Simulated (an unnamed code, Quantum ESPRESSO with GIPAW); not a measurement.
# KHCO3 (Kalicinite): NMR parameters from first principles

Aim: the magnetic shielding tensor of every site in KHCO3 (Kalicinite) and the field gradients at its nuclei.

**The experiment to be reproduced.** 13C isotropic shift 161.4 ppm, in “Capturing carbon dioxide from air with charged-sorbents” (2024; PMC11186774). Shifts are on the scales named with the reference lines below.

Method: DFT, PBEsol, plane-wave PAW (pslibrary 1.0.0 recipes), scalar-relativistic, GIPAW; a patched development version of the program, in Quantum ESPRESSO with GIPAW 8.0dev (patched build).

## (1) Starting point

It takes space group P2_1/c (No. 14, monoclinic). The conventional cell has a = 3.711 Å, b = 5.631 Å, c = 15.141 Å, α = 90.00°, β = 103.75°, γ = 90.00°. K has 8 O at 2.74 to 3.00 Å nearest. Nearest to O lie 2 H at 1.06 to 2.70 Å and 1 C at 1.35 Å and 2 K at 2.81 to 2.91 Å. Nearest to O lie 1 C at 1.28 Å and 2 H at 1.46 to 2.36 Å and 2 K at 2.74 to 2.84 Å. O has 1 C at 1.26 Å and 4 K at 2.74 to 3.00 Å nearest. Nearest to C lie 3 O at 1.26 to 1.35 Å. Nearest to H lie 1 O at 1.06 Å. Farther neighbours and most contacts between anions are not listed.

The cell is an entry of the Crystallography Open Database.

This structure had its atoms relaxed beforehand (DFT, PBEsol, plane-wave PAW (pslibrary 1.0.0 recipes), Quantum ESPRESSO with GIPAW), starting from the database entry, since shieldings follow bond lengths closely.

## (2) Ground state

The shielding is a linear response of the occupied states, which this run provides. It is converged far beyond what an energy needs, since the response uses the wavefunctions themselves. No empty states are asked for: the response is solved without them. The mesh has a spacing of 0.44 Å⁻¹ at most. The PAW files were made with ld1.x from the pslibrary 1.0.0 recipes, with GIPAW reconstruction switched on.

Contents of scf.in:

```
&control
  calculation = 'scf'
  prefix = 'x'
  outdir = './tmp/'
  pseudo_dir = './'
/
&system
  ibrav = 0
  nat = 24
  ntyp = 4
  ecutwfc = 55
  ecutrho = 330
  nbnd = 64
/
&electrons
  conv_thr = 1.0d-10
  mixing_beta = 0.7
  electron_maxstep = 100
/
ATOMIC_SPECIES
  K 39.098 K.pbesol-spn-kjpaw_psl.1.0.0-gipaw.UPF
  O 15.999 O.pbesol-n-kjpaw_psl.1.0.0-gipaw.UPF
  C 12.011 C.pbesol-n-kjpaw_psl.1.0.0-gipaw.UPF
  H 1.008 H.pbesol-kjpaw_psl.1.0.0-gipaw.UPF
CELL_PARAMETERS angstrom
  3.71070000 0.00000000 0.00000000
  0.00000000 5.63070000 0.00000000
  -3.59972613 0.00000000 14.70635087
ATOMIC_POSITIONS crystal
  K 0.04724318 0.47367723 0.66635037
  K 0.95275682 0.97367723 0.83364963
  K 0.95275682 0.52632277 0.33364963
  K 0.04724318 0.02632277 0.16635037
  O 0.43762720 0.77854167 0.57555688
  O 0.56237280 0.27854167 0.92444312
  O 0.56237280 0.22145833 0.42444312
  O 0.43762720 0.72145833 0.07555688
  O 0.44422025 0.17997842 0.58055197
  O 0.55577975 0.67997842 0.91944803
  O 0.55577975 0.82002158 0.41944803
  O 0.44422025 0.32002158 0.08055197
  O 0.29739547 0.96596631 0.69247944
  O 0.70260453 0.46596631 0.80752056
  O 0.70260453 0.03403369 0.30752056
  O 0.29739547 0.53403369 0.19247944
  C 0.39093509 0.98255661 0.61794454
  C 0.60906491 0.48255661 0.88205546
  C 0.60906491 0.01744339 0.38205546
  C 0.39093509 0.51744339 0.11794454
  H 0.48956084 0.81045436 0.51076687
  H 0.51043916 0.31045436 0.98923313
  H 0.51043916 0.18954564 0.48923313
  H 0.48956084 0.68954564 0.01076687
K_POINTS automatic
  4 3 1 1 1 1
```

Command:

```sh
mpirun -np 4 pw.x -nk 4 -in scf.in > scf.out
```

What it wrote:

```text
using ibrav=0 with symmetry is DISCOURAGED, use correct ibrav instead

     bravais-lattice index     =            0
     lattice parameter (alat)  =       7.0122  a.u.
     unit-cell volume          =    2073.5750 (a.u.)^3
     number of atoms/cell      =           24
     number of atomic types    =            4
     number of electrons       =       128.00
     number of Kohn-Sham states=           64
     kinetic-energy cutoff     =      55.0000  Ry
     charge density cutoff     =     330.0000  Ry
     scf convergence threshold =      1.0E-10
     mixing beta               =       0.7000
     number of iterations used =            8  plain     mixing
     Exchange-correlation= SLA-PW-PSX-PSC
                           (   1   4  10   8   0   0   0)
[...]
K                 9.00    39.09800     K ( 1.00)
     O                 6.00    15.99900     O ( 1.00)
     C                 4.00    12.01100     C ( 1.00)
     H                 1.00     1.00800     H ( 1.00)

      4 Sym. Ops., with inversion, found ( 2 have fractional translation)
[...]
number of k points=     4
[...]
Dense  grid:   209905 G-vectors     FFT dimensions: (  45,  64, 180)

     Smooth grid:   114311 G-vectors     FFT dimensions: (  36,  54, 144)

     Check: negative core charge=   -0.000006

     Initial potential from superposition of free atoms

     starting charge     127.9255, renormalised to     128.0000
     Starting wfcs are  100 randomized atomic wfcs

     Self-consistent Calculation

     iteration #  1     ecut=    55.00 Ry     beta= 0.70
     Davidson diagonalization with overlap
     ethr =  1.00E-02,  avg # of iterations =  2.0

     total energy              =   -1015.24294918 Ry
     estimated scf accuracy    <       3.68798600 Ry

     iteration #  2     ecut=    55.00 Ry     beta= 0.70
     Davidson diagonalization with overlap
     ethr =  2.88E-03,  avg # of iterations =  6.5

     total energy              =   -1017.09087463 Ry
     estimated scf accuracy    <       2.80634420 Ry

     iteration #  3     ecut=    55.00 Ry     beta= 0.70
     Davidson diagonalization with overlap
     ethr =  2.19E-03,  avg # of iterations =  2.0

     total energy              =   -1016.90329278 Ry
     estimated scf accuracy    <       0.68078176 Ry

[...]
total energy              =   -1017.56532106 Ry
[...]
iteration # 39     ecut=    55.00 Ry     beta= 0.70
     Davidson diagonalization with overlap
     ethr =  2.40E-13,  avg # of iterations =  2.0

     total energy              =   -1017.56532106 Ry
     estimated scf accuracy    <          2.6E-10 Ry

     iteration # 40     ecut=    55.00 Ry     beta= 0.70
     Davidson diagonalization with overlap
     ethr =  2.06E-13,  avg # of iterations =  3.0

     End of self-consistent calculation
     [one-electron energies left out]

!    total energy              =   -1017.56532106 Ry
     total all-electron energy =     -6920.130850 Ry
     estimated scf accuracy    <          4.5E-11 Ry

     The total energy is the sum of the following terms:
     one-electron contribution =    -322.88077206 Ry
     hartree contribution      =     221.36893999 Ry
     xc contribution           =    -154.34977521 Ry
     ewald contribution        =    -412.40242061 Ry
     one-center paw contrib.   =    -349.30129317 Ry

     convergence has been achieved in  40 iterations
[...]
JOB DONE.
```

Run time: 3.6 min. Hardware: 4 MPI ranks of Arm Neoverse V1, shared host; peak memory 1.7 GiB; 15 min of CPU time.

It converged in 40 cycles to an estimated accuracy of 4e-11 Ry, on 4 irreducible k-points.

## (3) GIPAW: job nmr

The job finds the current that a weak uniform field induces (applied as a long wave, q_gipaw) and the field that this current makes at each nucleus. On atoms with p or d valence electrons much of the paramagnetic part arises close to the nucleus, where the PAW partial waves rebuild the true states. pawproj makes the reconstruction use the PAW data sets' own projectors.

Contents of nmr.in:

```
&inputgipaw
  job = 'nmr'
  prefix = 'x'
  tmp_dir = './tmp/'
  restart_mode = 'from_scratch'
  verbosity = 'low'
  q_gipaw = 0.01
  spline_ps = .true.
  conv_threshold = 1.0d-11
  use_nmr_macroscopic_shape = .false.
  pawproj(1) = .true.
  pawproj(2) = .true.
  pawproj(3) = .true.
  pawproj(4) = .true.
/
```

Command:

```sh
mpirun -np 4 gipaw.x -in nmr.in > nmr.out
```

What it wrote:

```text
[banner, memory and clock lines left out]
[a note of our patched build left out]

     Parallelizing q-star over 1 images

     IMPORTANT: XC functional enforced from input :
     Exchange-correlation= PBESOL
                           (   1   4  10   8   0   0   0)
     Any further DFT definition will be discarded
     Please, verify this is what you really want

     Check: negative core charge=   -0.000006
[...]
projs nearly linearly dependent: l=0  n1,n2= 1, 2  s=  0.99583929
[...]
projs nearly linearly dependent: l=0  n1,n2= 1, 2  s=  0.99970544
[...]
alpha_pv=     54.8461 eV

     spline_ps is .false., expect some extrapolation errors

     q-space interpolation up to    66.00 Rydberg

     GIPAW job: nmr
     NMR macroscopic correction: no
[...]
Computing the magnetic susceptibility     isolve=0    ethr=  0.1000E-10
     Starting from scratch
     k-point #    1 of     4      pool #  1    cpu time:       2.2
[...]
End of magnetic susceptibility calculation

     f-sum rule (1st term):
          -124.5048          0.0000          0.0444
             0.0000       -124.4684          0.0000
             0.0440          0.0000       -124.5791

     f-sum rule (2nd term):
            -2.4324          0.0000         -0.0456
             0.0000         -2.4567          0.0000
            -0.0456          0.0000         -2.3500

     f-sum rule (should be  -126.9242):
          -126.9372          0.0000         -0.0012
             0.0000       -126.9251          0.0000
            -0.0017          0.0000       -126.9291

[... susceptibilities left out ...]
     Contributions to the NMR chemical shifts: -------------------------------

     Macroscopic shape contribution in ppm:                    0.00
             0.0000          0.0000          0.0000
             0.0000          0.0000          0.0000
             0.0000          0.0000          0.0000

     Core contribution in ppm:

     Atom  1  K   pos: ( -0.599179  0.718769  2.640899)  core sigma:        1192.38
     Atom  2  K   pos: (  0.144039  1.477480  3.303944)  core sigma:        1192.38
     Atom  3  K   pos: (  0.629085  0.798654  1.322330)  core sigma:        1192.38
     Atom  4  K   pos: ( -0.114132  0.039943  0.659284)  core sigma:        1192.38
     Atom  5  O   pos: ( -0.120717  1.181377  2.281063)  core sigma:         270.50
     Atom  6  O   pos: ( -0.334424  0.422665  3.663779)  core sigma:         270.50
     Atom  7  O   pos: (  0.150623  0.336046  1.682165)  core sigma:         270.50
     Atom  8  O   pos: (  0.364330  1.094757  0.299449)  core sigma:         270.50
     Atom  9  O   pos: ( -0.118969  0.273103  2.300860)  core sigma:         270.50
     Atom 10  O   pos: ( -0.336171  1.031815  3.643982)  core sigma:         270.50
     Atom 11  O   pos: (  0.148876  1.244319  1.662368)  core sigma:         270.50
     Atom 12  O   pos: (  0.366077  0.485608  0.319246)  core sigma:         270.50
     Atom 13  O   pos: ( -0.374374  1.465779  2.744454)  core sigma:         270.50
     Atom 14  O   pos: ( -0.080766  0.707068  3.200388)  core sigma:         270.50
     Atom 15  O   pos: (  0.404281  0.051643  1.218774)  core sigma:         270.50
     Atom 16  O   pos: (  0.110672  0.810355  0.762840)  core sigma:         270.50
     Atom 17  C   pos: ( -0.208529  1.490954  2.449055)  core sigma:         199.99
     Atom 18  C   pos: ( -0.246611  0.732242  3.495787)  core sigma:         199.99
     Atom 19  C   pos: (  0.238435  0.026469  1.514173)  core sigma:         199.99
     Atom 20  C   pos: (  0.276518  0.785180  0.467441)  core sigma:         199.99
     Atom 21  H   pos: ( -0.005931  1.229802  2.024286)  core sigma:           0.00
     Atom 22  H   pos: ( -0.449210  0.471090  3.920557)  core sigma:           0.00
     Atom 23  H   pos: (  0.035837  0.287621  1.938943)  core sigma:           0.00
     Atom 24  H   pos: (  0.479116  1.046332  0.042672)  core sigma:           0.00

     Bare contribution in ppm:

     Atom  1  K   pos: ( -0.599179  0.718769  2.640899)  bare sigma:         121.99
[...]
Atom  2  K   pos: (  0.144039  1.477480  3.303944)  bare sigma:         121.99
[...]
Atom  3  K   pos: (  0.629085  0.798654  1.322330)  bare sigma:         121.99
[...]
Atom  4  K   pos: ( -0.114132  0.039943  0.659284)  bare sigma:         121.99
[...]
Atom  5  O   pos: ( -0.120717  1.181377  2.281063)  bare sigma:          25.05
[...]
Atom  6  O   pos: ( -0.334424  0.422665  3.663779)  bare sigma:          25.05
[...]
Atom  7  O   pos: (  0.150623  0.336046  1.682165)  bare sigma:          25.05
[...]
Atom  8  O   pos: (  0.364330  1.094757  0.299449)  bare sigma:          25.05
[...]
Atom  9  O   pos: ( -0.118969  0.273103  2.300860)  bare sigma:          12.88
[...]
Atom 10  O   pos: ( -0.336171  1.031815  3.643982)  bare sigma:          12.88
[...]
Atom 11  O   pos: (  0.148876  1.244319  1.662368)  bare sigma:          12.88
[...]
Atom  5  O   pos: ( -0.120717  1.181377  2.281063)  para_lq sigma:        -210.18
[...]
Atom  6  O   pos: ( -0.334424  0.422665  3.663779)  para_lq sigma:        -210.18
[...]
Atom  7  O   pos: (  0.150623  0.336046  1.682165)  para_lq sigma:        -210.18
[...]
Atom  8  O   pos: (  0.364330  1.094757  0.299449)  para_lq sigma:        -210.18
[...]
Atom  9  O   pos: ( -0.118969  0.273103  2.300860)  para_lq sigma:        -215.29
[...]
Atom 10  O   pos: ( -0.336171  1.031815  3.643982)  para_lq sigma:        -215.29
[...]
Atom 11  O   pos: (  0.148876  1.244319  1.662368)  para_lq sigma:        -215.29
[...]
Atom 12  O   pos: (  0.366077  0.485608  0.319246)  para_lq sigma:        -215.29
[...]
Atom 13  O   pos: ( -0.374374  1.465779  2.744454)  para_lq sigma:        -215.89
[...]
Atom 14  O   pos: ( -0.080766  0.707068  3.200388)  para_lq sigma:        -215.89
[...]
Atom 15  O   pos: (  0.404281  0.051643  1.218774)  para_lq sigma:        -215.89
[...]
Atom 16  O   pos: (  0.110672  0.810355  0.762840)  para_lq sigma:        -215.89
[...]
Atom 17  C   pos: ( -0.208529  1.490954  2.449055)  para_lq sigma:         -28.76
[...]
Atom 18  C   pos: ( -0.246611  0.732242  3.495787)  para_lq sigma:         -28.76
[...]
Atom 19  C   pos: (  0.238435  0.026469  1.514173)  para_lq sigma:         -28.76
[...]
Atom 20  C   pos: (  0.276518  0.785180  0.467441)  para_lq sigma:         -28.76
[...]
Atom 21  H   pos: ( -0.005931  1.229802  2.024286)  para_lq sigma:           0.00
[...]
Atom 22  H   pos: ( -0.449210  0.471090  3.920557)  para_lq sigma:           0.00
[...]
Atom 23  H   pos: (  0.035837  0.287621  1.938943)  para_lq sigma:           0.00
[...]
Atom 24  H   pos: (  0.479116  1.046332  0.042672)  para_lq sigma:           0.00
[...]
Total NMR chemical shifts in ppm: ---------------------------------------
     (adopting the Simpson convention for anisotropy and asymmetry)-----------

     Atom  1  K   pos: ( -0.599179  0.718769  2.640899)  Total sigma:        1196.60
          1204.6288         -0.3820         -1.0526
            -0.4675       1194.3975          3.7766
             2.1212          1.9430       1190.7886

     K       1    anisotropy:     12.08    eta:    0.8431
[...]
Atom  2  K   pos: (  0.144039  1.477480  3.303944)  Total sigma:        1196.60
[... its tensor is left out ...]
     Atom  3  K   pos: (  0.629085  0.798654  1.322330)  Total sigma:        1196.60
[... its tensor is left out ...]
     Atom  4  K   pos: ( -0.114132  0.039943  0.659284)  Total sigma:        1196.60
[... its tensor is left out ...]
     Atom  5  O   pos: ( -0.120717  1.181377  2.281063)  Total sigma:          97.71
           106.6435        -33.5245         40.5249
           -35.4921        118.7275         60.0457
            33.1027         69.0902         67.7592

     O       5    anisotropy:   -146.02    eta:    0.3659
[...]
Atom  6  O   pos: ( -0.334424  0.422665  3.663779)  Total sigma:          97.71
[... its tensor is left out ...]
     Atom  7  O   pos: (  0.150623  0.336046  1.682165)  Total sigma:          97.71
[... its tensor is left out ...]
     Atom  8  O   pos: (  0.364330  1.094757  0.299449)  Total sigma:          97.71
[... its tensor is left out ...]
     Atom  9  O   pos: ( -0.118969  0.273103  2.300860)  Total sigma:          55.73
           114.3514         25.0753         82.7499
             8.8386         30.7475         -8.6144
            77.0241        -59.9855         22.1036

     O       9    anisotropy:    157.18    eta:    0.8964
[...]
Atom 10  O   pos: ( -0.336171  1.031815  3.643982)  Total sigma:          55.73
[... its tensor is left out ...]
     Atom 11  O   pos: (  0.148876  1.244319  1.662368)  Total sigma:          55.73
[... its tensor is left out ...]
     Atom 12  O   pos: (  0.366077  0.485608  0.319246)  Total sigma:          55.73
[... its tensor is left out ...]
     Atom 13  O   pos: ( -0.374374  1.465779  2.744454)  Total sigma:          51.17
           162.5324        -11.0695         75.6406
             5.9316        -65.5385        -21.0998
            84.7126         13.0923         56.5239

     O      13    anisotropy:    231.80    eta:    0.5122
[...]
Atom 14  O   pos: ( -0.080766  0.707068  3.200388)  Total sigma:          51.17
[... its tensor is left out ...]
     Atom 15  O   pos: (  0.404281  0.051643  1.218774)  Total sigma:          51.17
[... its tensor is left out ...]
     Atom 16  O   pos: (  0.110672  0.810355  0.762840)  Total sigma:          51.17
[... its tensor is left out ...]
     Atom 17  C   pos: ( -0.208529  1.490954  2.449055)  Total sigma:          -0.33
            34.1316         12.8189         15.0012
            12.7849        -47.0501        -26.5303
            15.7329        -25.3167         11.9322

     C      17    anisotropy:    -89.63    eta:    0.4166
[...]
Atom 18  C   pos: ( -0.246611  0.732242  3.495787)  Total sigma:          -0.33
[... its tensor is left out ...]
     Atom 19  C   pos: (  0.238435  0.026469  1.514173)  Total sigma:          -0.33
[... its tensor is left out ...]
     Atom 20  C   pos: (  0.276518  0.785180  0.467441)  Total sigma:          -0.33
[... its tensor is left out ...]
     Atom 21  H   pos: ( -0.005931  1.229802  2.024286)  Total sigma:           6.59
            -1.0520          0.1548        -11.7376
             0.7699         -2.6011         -1.9450
           -12.5434         -0.8762         23.4082

     H      21    anisotropy:     32.84    eta:    0.1548
[...]
Atom 22  H   pos: ( -0.449210  0.471090  3.920557)  Total sigma:           6.59
[... its tensor is left out ...]
     Atom 23  H   pos: (  0.035837  0.287621  1.938943)  Total sigma:           6.59
[... its tensor is left out ...]
     Atom 24  H   pos: (  0.479116  1.046332  0.042672)  Total sigma:           6.59
[... its tensor is left out ...]
```

Run time: 20 min. Hardware: 4 MPI ranks; peak memory 1.1 GiB.

The f-sum rule is met to 0.013 of 126.9 (0.01 %). Converged shieldings require that this miss be small, but a small miss does not prove them.

From the symmetric part of each tensor, with principal values σ11 ≤ σ22 ≤ σ33: σ_iso is their mean, the span is σ33 − σ11 and the skew 3(σ_iso − σ22)/span. (gipaw.x prints an anisotropy in another convention.)

| site | atom no. | atoms in cell | σ_iso (ppm) | span (ppm) | skew |
| --- | --- | --- | --- | --- | --- |
| K | 1 | 4 | 1196.6 | 15.5 | 0.12 |
| O(1) | 5 | 4 | 97.7 | 163.8 | -0.57 |
| O(2) | 9 | 4 | 55.7 | 204.2 | 0.08 |
| O(3) | 13 | 4 | 51.2 | 271.4 | 0.42 |
| C | 17 | 4 | -0.3 | 102.1 | -0.51 |
| H | 21 | 4 | 6.59 | 34.54 | 0.80 |

The macroscopic shape term is switched off. For a spherical sample the valence susceptibility of this run would add about 7 ppm to every site, a rough estimate, since the susceptibility converges slowly and lacks part of the PAW terms. Differences within the crystal don't depend on it, but shieldings of different compounds can't be compared to better than a few ppm without it.

In this run the largest span is that of O(3) (site symmetry 1), with principal values -65.7, 13.5 and 205.7 ppm. On O(2) the middle shielded direction lies along its short bond to C.

How the isotropic values are made up (ppm). The core part is that of the free atom's core; bare is the current of the smooth valence states; the last two are what the PAW spheres add to the diamagnetic and the paramagnetic current:

| site | core | bare | reconstruction, dia | reconstruction, para |
| --- | --- | --- | --- | --- |
| K | 1192.4 | 122.0 | -3.5 | -114.3 |
| O(1) | 270.5 | 25.1 | 17.9 | -215.7 |
| O(2) | 270.5 | 12.9 | 17.7 | -245.4 |
| O(3) | 270.5 | 11.9 | 17.7 | -248.9 |
| C | 200.0 | -80.5 | 4.3 | -124.1 |
| H | 0.0 | 5.8 | 0.8 | 0.0 |

[end of part 1 of 2]

[Banner, clock, file and message-heading lines were taken out of the pw.x and gipaw.x logs.]

[Logs are printed without paths, hosts, clocks, repeated set-up lines and the standing remarks that a program may print on its own settings, such as how far it seeks lower states.]

[Hosts, paths, dates, database ids (printed as entryN), source tags and the programs' standing remarks are cut or masked in the printed files.]

[Where no reference line passes its bar on scatter, no shift is given, so a measured shift of this compound may stand uncompared.]
